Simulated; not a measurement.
In doubt: masses and optical values from hybrid runs of this build are listed as unsure (in some of the runs), which bears on the screening that GW takes from such a start.

Two G0W0 runs on YF3 (Pnma).

It takes space group Pnma (No. 62, orthorhombic). The conventional cell has a = 6.354 Å, b = 6.854 Å, c = 4.395 Å, α = 90.00°, β = 90.00°, γ = 90.00°. Y has 9 F at 2.28 to 2.54 Å nearest. Nearest to F lie 3 Y at 2.28 to 2.54 Å. Nearest to F lie 3 Y at 2.28 to 2.31 Å. Farther neighbours and most contacts between anions are not listed.

```xyz
16
Lattice="6.3537 0.0000 0.0000 0.0000 6.8545 0.0000 0.0000 0.0000 4.3953" Properties=species:S:1:pos:R:3 pbc="T T T"
Y     2.3337    1.7136    0.2598
Y     0.8431    5.1409    2.4574
Y     5.5106    1.7136    1.9379
Y     4.0200    5.1409    4.1355
F     3.3211    1.7136    2.5976
F     6.2095    5.1409    0.4000
F     0.1442    1.7136    3.9953
F     3.0326    5.1409    1.7977
F     1.0496    0.4407    1.6504
F     2.1272    6.4138    3.8481
F     4.2265    2.9865    0.5472
F     5.3041    3.8680    2.7449
F     5.3041    6.4138    2.7449
F     4.2265    0.4407    0.5472
F     2.1272    3.8680    3.8481
F     1.0496    2.9865    1.6504
```

The cell and positions come from the Crystallography Open Database and are kept as given unless a step says otherwise. PAW set soft_2, made with PBE.

The first (start HSE06, 2×2×4 mesh, 798 empty bands, screening to 150 eV; 1 × NVIDIA H100 80GB HBM3 (shared by 3 runs) with 3 threads of AMD EPYC 7R13 (Zen 3), shared host) gave, on its mesh: starting gap 10.24 eV, G0W0 gap 12.16 eV, RPA ε∞ (mean) 2.25, 1.9 min.

**Question.** The second changes start from HSE06 to LDA. What does it give?

It gave: starting gap 7.68 eV, G0W0 gap 11.22 eV, RPA ε∞ (mean) 2.67, 27 s. The G0W0 gap moves by −0.94 eV, −2.56 eV from the start and +1.62 eV from the correction.

Limits: not at the basis limit; no spin-orbit coupling; coarse k mesh.

[Paths, hosts, dates, memory and timing lines, banners, echoed tables and standing remarks are left out of the program output.]

[Logs are printed without paths, hosts, clocks, repeated set-up lines and the standing remarks that a program may print on its own settings, such as how far it seeks lower states.]

[Runs of the session that timed out or met a known fault of the program may be left out.]

[Cells called generated may have been cut or substituted from an entry of the Crystallography Open Database or the Materials Project.]

[Hosts, paths, dates, database ids (printed as entryN), source tags and the programs' standing remarks are cut or masked in the printed files.]
